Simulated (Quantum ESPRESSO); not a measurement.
# Bands by layer and vacuum level of monolayer HfNCl, part 2 of 6

Wanted: the bands by layer, the work function or ionisation potential, and valence spectra of monolayer HfNCl.

Quantum ESPRESSO 7.5; DFT, PBEsol, plane waves, ultrasoft GBRV pseudopotentials, scalar-relativistic (the session's first sound run).

So far, gap on the k-mesh (eV): step 2 (the crystal that the slab is cut from) 2.31.

**3. Relaxing the atoms**

System of this step: HfNCl. The cell holds 6 atoms: 2 Cl, 2 Hf and 2 N. Its edges and angles: a = 3.565 Å, b = 3.565 Å, c = 21.205 Å, α = 90.0°, β = 90.0°, γ = 120.0°. It derives from HfNCl. How the cell was made: sheets cut from a layered crystal; 1 sheet. Regions: L1, 1 atom (1 Cl); L2, 2 atoms (1 N and 1 Hf); L3, 2 atoms (1 Hf and 1 N); rest, 1 atom (1 Cl). Vacuum lies along c.

The cut or typed positions aren't at rest, and spectra shift with geometry, so the relaxation comes first. A dispersion term is on.

Input file relax.in:

```
&control
  calculation = 'relax'
  prefix = 'pes'
  outdir = './tmp'
  pseudo_dir = './pp'
  tprnfor = .true.
  nstep = 45
  forc_conv_thr = 0.00117
/
&system
  ibrav = 0
  nat = 6
  ntyp = 3
  ecutwfc = 40.0
  ecutrho = 200.0
  occupations = 'smearing'
  nbnd = 32
  smearing = 'fd'
  degauss = 0.00147
  vdw_corr = 'dft-d3'
  dftd3_version = 4
/
&electrons
  conv_thr = 3.6e-08
  mixing_beta = 0.3
  electron_maxstep = 120
  mixing_mode = 'local-TF'
/
&ions
/
ATOMIC_SPECIES
Cl 35.4500 cl_pbesol_v1.4.uspp.F.UPF
Hf 178.4900 hf_pbesol_v1.uspp.F.UPF
N 14.0070 n_pbesol_v1.2.uspp.F.UPF
CELL_PARAMETERS angstrom
 3.564586897 0.000000000 0.000000000
 -1.782293448 3.087022806 0.000000000
 0.000000000 0.000000000 21.205206775
ATOMIC_POSITIONS crystal
Cl 0.333333333 0.666666667 0.646313281
Hf 0.666666667 0.333333333 0.561207377
N 0.000000000 0.000000000 0.540272788
N 0.666666667 0.333333333 0.459727212
Hf 0.000000000 0.000000000 0.438792623
Cl 0.333333333 0.666666667 0.353686719
K_POINTS automatic
6 6 1 0 0 0
```

Run with:

```console
$ OMP_NUM_THREADS=1 mpirun -n 4 pw.x -nk 4 -in relax.in > relax.out
```

What it wrote:

```text
[banner, memory and clock lines left out]
Program PWSCF v.7.5 starts

          URL

     Message from routine setup:
     using ibrav=0 with symmetry is DISCOURAGED, use correct ibrav instead

     G-vector sticks info

     bravais-lattice index     =            0
     lattice parameter (alat)  =       6.7361  a.u.
     unit-cell volume          =    1574.6649 (a.u.)^3
     number of atoms/cell      =            6
     number of atomic types    =            3
     number of electrons       =        48.00
     number of Kohn-Sham states=           32
     kinetic-energy cutoff     =      40.0000  Ry
     charge density cutoff     =     200.0000  Ry
     scf convergence threshold =      3.6E-08
     mixing beta               =       0.3000
     number of iterations used =            8  local-TF  mixing
     energy convergence thresh.=      1.0E-04
     force convergence thresh. =      1.2E-03
     Exchange-correlation= SLA  PW   PSX  PSC
                           (   1   4  10   8   0   0   0)
     nstep                     =           45

     celldm(1)=   6.736093  celldm(2)=   0.000000  celldm(3)=   0.000000
     celldm(4)=   0.000000  celldm(5)=   0.000000  celldm(6)=   0.000000

     crystal axes: (cart. coord. in units of alat)
               a(1) = (   1.000000   0.000000   0.000000 )
               a(2) = (  -0.500000   0.866025   0.000000 )
               a(3) = (   0.000000   0.000000   5.948854 )

     reciprocal axes: (cart. coord. in units 2 pi/alat)
               b(1) = (  1.000000  0.577350 -0.000000 )
               b(2) = (  0.000000  1.154701  0.000000 )
               b(3) = (  0.000000 -0.000000  0.168100 )

     PseudoPot. # 1 for Cl read from file:
     ./pp/cl_pbesol_v1.4.uspp.F.UPF
     Pseudo is Ultrasoft + core correction, Zval =  7.0
     Generated by new atomic code, or converted to UPF format
     Using radial grid of  909 points,  6 beta functions with:
                l(1) =   0
                l(2) =   0
                l(3) =   1
                l(4) =   1
                l(5) =   2
                l(6) =   2
     Q(r) pseudized with  8 coefficients,  rinner =    1.300   1.300   1.300
                                                       1.300   1.300

     PseudoPot. # 2 for Hf read from file:
     ./pp/hf_pbesol_v1.uspp.F.UPF
     Pseudo is Ultrasoft + core correction, Zval = 12.0
     Generated by new atomic code, or converted to UPF format
     Using radial grid of  921 points,  8 beta functions with:
                l(1) =   0
                l(2) =   0
                l(3) =   0
                l(4) =   1
                l(5) =   1
                l(6) =   2
                l(7) =   2
                l(8) =   3
     Q(r) pseudized with  6 coefficients,  rinner =    1.200   1.200   1.200
                                                       1.200   1.200   1.200
                                                       1.200

     PseudoPot. # 3 for N  read from file:
     ./pp/n_pbesol_v1.2.uspp.F.UPF
     Pseudo is Ultrasoft + core correction, Zval =  5.0
     Generated by new atomic code, or converted to UPF format
     Using radial grid of  729 points,  4 beta functions with:
                l(1) =   0
                l(2) =   0
                l(3) =   1
                l(4) =   1
     Q(r) pseudized with  8 coefficients,  rinner =    0.900   0.900   0.900

     atomic species   valence    mass     pseudopotential
     Cl                7.00    35.45000     Cl( 1.00)
     Hf               12.00   178.49000     Hf( 1.00)
     N                 5.00    14.00700     N ( 1.00)

     12 Sym. Ops., with inversion, found ( 6 have fractional translation)

   Cartesian axes

     site n.     atom                  positions (alat units)
         1        Cl     tau(   1) = (  -0.0000000   0.5773503   3.8448233  )
         2        Hf     tau(   2) = (   0.5000000   0.2886751   3.3385407  )
         3        N      tau(   3) = (   0.0000000   0.0000000   3.2140039  )
         4        N      tau(   4) = (   0.5000000   0.2886751   2.7348500  )
         5        Hf     tau(   5) = (   0.0000000   0.0000000   2.6103132  )
         6        Cl     tau(   6) = (  -0.0000000   0.5773503   2.1040306  )

     DFT-D3 Dispersion Correction (3-body terms):
       Reference C6 values for interpolation:

         atom   Coordination number   C6
         N          0.000            50.54
         N          0.994            44.25
         N          2.014            39.35
         N          2.990            31.16
         Cl         0.000           184.69
         Cl         0.997           180.80
         Hf         0.000          2882.48
         Hf         1.925          1560.77
         Hf         3.884           841.95

       Values used:

         atom   Coordination number  R0_AB[au]  C6      C8
         Cl         2.940            2.933    180.80   7543.49
         Hf        12.997            4.011    841.95 170130.07
         N          4.103            2.478     31.16    687.49
         N          4.103            2.478     31.16    687.49
         Hf        12.997            4.011    841.95 170130.07
         Cl         2.940            2.933    180.80   7543.49

         Molecular C6 ( Ry / a.u.^6 ) =      9120.54

     number of k points=     7  Fermi-Dirac smearing, width (Ry)=  0.0015
                       cart. coord. in units 2pi/alat
        k(    1) = (   0.0000000   0.0000000   0.0000000), wk =   0.0555556
        k(    2) = (   0.0000000   0.1924501   0.0000000), wk =   0.3333333
        k(    3) = (   0.0000000   0.3849002   0.0000000), wk =   0.3333333
        k(    4) = (   0.0000000  -0.5773503   0.0000000), wk =   0.1666667
        k(    5) = (   0.1666667   0.2886751   0.0000000), wk =   0.3333333
        k(    6) = (   0.1666667   0.4811252   0.0000000), wk =   0.6666667
        k(    7) = (   0.3333333   0.5773503   0.0000000), wk =   0.1111111

     Dense  grid:    75157 G-vectors     FFT dimensions: (  36,  36, 192)

     Smooth grid:    53915 G-vectors     FFT dimensions: (  27,  27, 162)

     Check: negative core charge=   -0.000017

     Initial potential from superposition of free atoms

     starting charge      44.0000, renormalised to      48.0000

     negative rho (up, down):  2.728E-01 0.000E+00
     Starting wfcs are   42 randomized atomic wfcs

     per-process dynamical memory:    86.9 Mb

     Self-consistent Calculation

     iteration #  1     ecut=    40.00 Ry     beta= 0.30
     Davidson diagonalization with overlap
     ethr =  1.00E-02,  avg # of iterations =  2.3

     negative rho (up, down):  2.525E-01 0.000E+00

[...]
smearing contrib. (-TS)   =       0.00000000 Ry
     internal energy E=F+TS    =    -424.60359462 Ry

     The total energy is F=E-TS. E is the sum of the following terms:
     one-electron contribution =   -2293.28379369 Ry
     hartree contribution      =    1151.62801169 Ry
     xc contribution           =    -180.24175157 Ry
     ewald contribution        =     897.37753999 Ry
     DFT-D3 Dispersion         =      -0.08360104 Ry

     convergence has been achieved in  13 iterations

[...]
Forces acting on atoms (cartesian axes, Ry/au):

[...]
atom    5 type  2   force =     0.00000000    0.00000000    0.00109124
     atom    6 type  1   force =     0.00000000    0.00000000    0.00246947

     Total force =     0.004041     Total SCF correction =     0.000069
     Energy error            =      1.8E-04 Ry
     Gradient error          =      2.5E-03 Ry/Bohr

     number of scf cycles    =   5
     number of bfgs steps    =   4

     energy             old  =    -424.6034162907 Ry
     energy             new  =    -424.6035946234 Ry

     CASE: energy            _new < energy            _old

     new trust radius        =       0.0241545267 bohr
     new conv_thr            =       0.0000000006 Ry

ATOMIC_POSITIONS (crystal)
[...]
Hf               0.0000000000        0.0000000000        0.4393706041
Cl               0.3333333330        0.6666666670        0.3556350132

     XML data file
     NEW-OLD atomic charge density approx. for the potential

     Check: negative core charge=   -0.000017

[...]
per-process dynamical memory:    99.1 Mb

     Self-consistent Calculation

[...]
total energy              =    -424.60366334 Ry
[...]
iteration #  6     ecut=    40.00 Ry     beta= 0.30
     Davidson diagonalization with overlap
     ethr =  2.51E-08,  avg # of iterations =  3.3

[...]
total energy              =    -424.60366531 Ry
     estimated scf accuracy    <       0.00000765 Ry

     iteration #  7     ecut=    40.00 Ry     beta= 0.30
     Davidson diagonalization with overlap
     ethr =  1.59E-08,  avg # of iterations =  2.0

     negative rho (up, down):  2.617E-01 0.000E+00

     total energy              =    -424.60366534 Ry
     estimated scf accuracy    <       0.00000132 Ry

     iteration #  8     ecut=    40.00 Ry     beta= 0.30
     Davidson diagonalization with overlap
     ethr =  2.74E-09,  avg # of iterations =  4.6

     negative rho (up, down):  2.617E-01 0.000E+00

     total energy              =    -424.60366518 Ry
     estimated scf accuracy    <       0.00000179 Ry

     iteration #  9     ecut=    40.00 Ry     beta= 0.30
     Davidson diagonalization with overlap
     ethr =  2.74E-09,  avg # of iterations =  2.9

     negative rho (up, down):  2.618E-01 0.000E+00

     total energy              =    -424.60366537 Ry
     estimated scf accuracy    <       0.00000016 Ry

     iteration # 10     ecut=    40.00 Ry     beta= 0.30
     Davidson diagonalization with overlap
     ethr =  3.33E-10,  avg # of iterations =  2.3

     negative rho (up, down):  2.618E-01 0.000E+00

     total energy              =    -424.60366539 Ry
     estimated scf accuracy    <       0.00000001 Ry

     iteration # 11     ecut=    40.00 Ry     beta= 0.30
     Davidson diagonalization with overlap
     ethr =  2.34E-11,  avg # of iterations =  4.0

     negative rho (up, down):  2.618E-01 0.000E+00

     total energy              =    -424.60366538 Ry
     estimated scf accuracy    <       0.00000003 Ry

     iteration # 12     ecut=    40.00 Ry     beta= 0.30
     Davidson diagonalization with overlap
     ethr =  2.34E-11,  avg # of iterations =  4.0

     negative rho (up, down):  2.618E-01 0.000E+00

     total energy              =    -424.60366539 Ry
     estimated scf accuracy    <          3.2E-09 Ry

     iteration # 13     ecut=    40.00 Ry     beta= 0.30
     Davidson diagonalization with overlap
     ethr =  6.58E-12,  avg # of iterations =  2.0

     negative rho (up, down):  2.618E-01 0.000E+00

     End of self-consistent calculation

          k = 0.0000 0.0000 0.0000 (  6729 PWs)   bands (ev):

[...]
k = 0.0000 0.1925 0.0000 (  6710 PWs)   bands (ev):

[...]
k = 0.0000 0.3849 0.0000 (  6734 PWs)   bands (ev):

[...]
k = 0.0000-0.5774 0.0000 (  6746 PWs)   bands (ev):

[...]
k = 0.1667 0.2887 0.0000 (  6725 PWs)   bands (ev):

[...]
k = 0.1667 0.4811 0.0000 (  6738 PWs)   bands (ev):

   -60.9092 -60.9018 -29.9184 -29.8957 -29.7187 -29.6355 -29.5957 -29.5582
   -14.4563 -14.4441 -12.7312 -12.3240  -5.2171  -4.2084  -4.0810  -3.8637
    -3.4348  -3.3584  -2.9668  -2.3928  -1.9868  -1.6946  -0.9736  -0.5405
     2.8684   4.0725   4.9078   5.1888   5.5206   5.8599   6.3997   6.8457

          k = 0.3333 0.5774 0.0000 (  6711 PWs)   bands (ev):

   -60.9043 -60.9043 -29.8932 -29.8932 -29.7866 -29.6636 -29.5857 -29.5857
   -14.3830 -14.3802 -12.4239 -12.4239  -4.6903  -4.6903  -3.9085  -3.7964
    -3.7964  -3.2424  -3.1930  -2.3643  -2.3643  -1.4403  -1.4403  -0.2266
     2.2114   3.4934   5.3425   5.3425   5.8182   6.1638   6.8407   6.8407

     the Fermi energy is     0.6545 ev

!    total energy              =    -424.60366539 Ry
     estimated scf accuracy    <          3.1E-10 Ry
     smearing contrib. (-TS)   =       0.00000000 Ry
     internal energy E=F+TS    =    -424.60366539 Ry

     The total energy is F=E-TS. E is the sum of the following terms:
     one-electron contribution =   -2300.79067523 Ry
     hartree contribution      =    1155.40262352 Ry
     xc contribution           =    -180.25878570 Ry
     ewald contribution        =     901.12692295 Ry
     DFT-D3 Dispersion         =      -0.08375093 Ry

     convergence has been achieved in  13 iterations

     negative rho (up, down):  2.618E-01 0.000E+00

     Forces acting on atoms (cartesian axes, Ry/au):

     atom    1 type  1   force =     0.00000000    0.00000000    0.00015861
     atom    2 type  2   force =    -0.00000000   -0.00000000   -0.00018621
     atom    3 type  3   force =     0.00000000    0.00000000   -0.00069794
     atom    4 type  3   force =     0.00000000   -0.00000000    0.00069794
     atom    5 type  2   force =    -0.00000000    0.00000000    0.00018621
     atom    6 type  1   force =     0.00000000   -0.00000000   -0.00015861

     Total force =     0.001046     Total SCF correction =     0.000040
     Energy error            =      7.1E-05 Ry
     Gradient error          =      7.0E-04 Ry/Bohr

     bfgs converged in   6 scf cycles and   5 bfgs steps
     (criteria: energy <  1.0E-04 Ry, force <  1.2E-03 Ry/Bohr)

     End of BFGS Geometry Optimization

     Final energy             =    -424.6036653913 Ry

     File ./tmp/pes.bfgs deleted, as requested
Begin final coordinates

ATOMIC_POSITIONS (crystal)
Cl               0.3333333330        0.6666666670        0.6443649868
Hf               0.6666666670        0.3333333330        0.5606293959
N                0.0000000000        0.0000000000        0.5401457343
N                0.6666666670        0.3333333330        0.4598542657
Hf               0.0000000000        0.0000000000        0.4393706041
Cl               0.3333333330        0.6666666670        0.3556350132
End final coordinates

     XML data file, charge density, pseudopotentials, collected wavefunctions

                                        0.00s GPU  (     673 calls)

Note: The following floating-point exceptions are signalling: IEEE_UNDERFLOW_FLAG IEEE_DENORMAL
Note: The following floating-point exceptions are signalling: IEEE_UNDERFLOW_FLAG IEEE_DENORMAL
Note: The following floating-point exceptions are signalling: IEEE_UNDERFLOW_FLAG IEEE_DENORMAL
Note: The following floating-point exceptions are signalling: IEEE_UNDERFLOW_FLAG IEEE_DENORMAL
```

The job ended after 1.9 min (4 MPI ranks of Intel Xeon 6975P-C (Granite Rapids), shared host; 7.5 min of CPU time).

The steps of the relaxation:

```csv
step,energy less that of the first step (eV),largest force (eV/Å)
1,0.0000,0.2227
2,-0.0020,0.1952
3,-0.0040,0.1666
4,-0.0064,0.1247
5,-0.0088,0.0635
6,-0.0098,0.0179
```

The atoms that moved most (Å):

```csv
atom,dx,dy,dz,length
Cl6,0.000,0.000,0.041,0.041
Cl1,0.000,0.000,-0.041,0.041
Hf2,0.000,0.000,-0.012,0.012
Hf5,0.000,0.000,0.012,0.012
```

Final coordinates:

```cif
data_structure
_symmetry_space_group_name_H-M 'P 1'
_symmetry_Int_Tables_number 1
_cell_length_a 3.5646
_cell_length_b 3.5646
_cell_length_c 21.2052
_cell_angle_alpha 90.000
_cell_angle_beta 90.000
_cell_angle_gamma 120.000
_cell_volume 233.34
loop_
_atom_site_label
_atom_site_type_symbol
_atom_site_fract_x
_atom_site_fract_y
_atom_site_fract_z
_atom_site_occupancy
Cl1 Cl 0.33333 0.66667 0.64436 1
Hf2 Hf 0.66667 0.33333 0.56063 1
N3 N 0.00000 0.00000 0.54015 1
N4 N 0.66667 0.33333 0.45985 1
Hf5 Hf 0.00000 0.00000 0.43937 1
Cl6 Cl 0.33333 0.66667 0.35564 1
```

A gap read on the k-mesh alone can miss the band edges.

Numbers from this step:

```yaml
free_energy: -5777.0272 eV
fermi_energy: 0.6545 eV
gap_on_the_k_mesh: 2.361 eV
```

The relaxation ends 1.6 meV an atom lower, with a largest force of 0.018 eV/Å.

[end of part 2 of 6]

[Logs are printed without paths, hosts, clocks, repeated set-up lines and the standing remarks that a program may print on its own settings, such as how far it seeks lower states.]

[Hosts, paths, dates, database ids (printed as entryN), source tags and the programs' standing remarks are cut or masked in the printed files.]

[Maps of the electrostatic potential energy from the unnamed code leave out the sawtooth potential of an applied field or a dipole correction, so their vacuum need not be flat; work functions include it.]
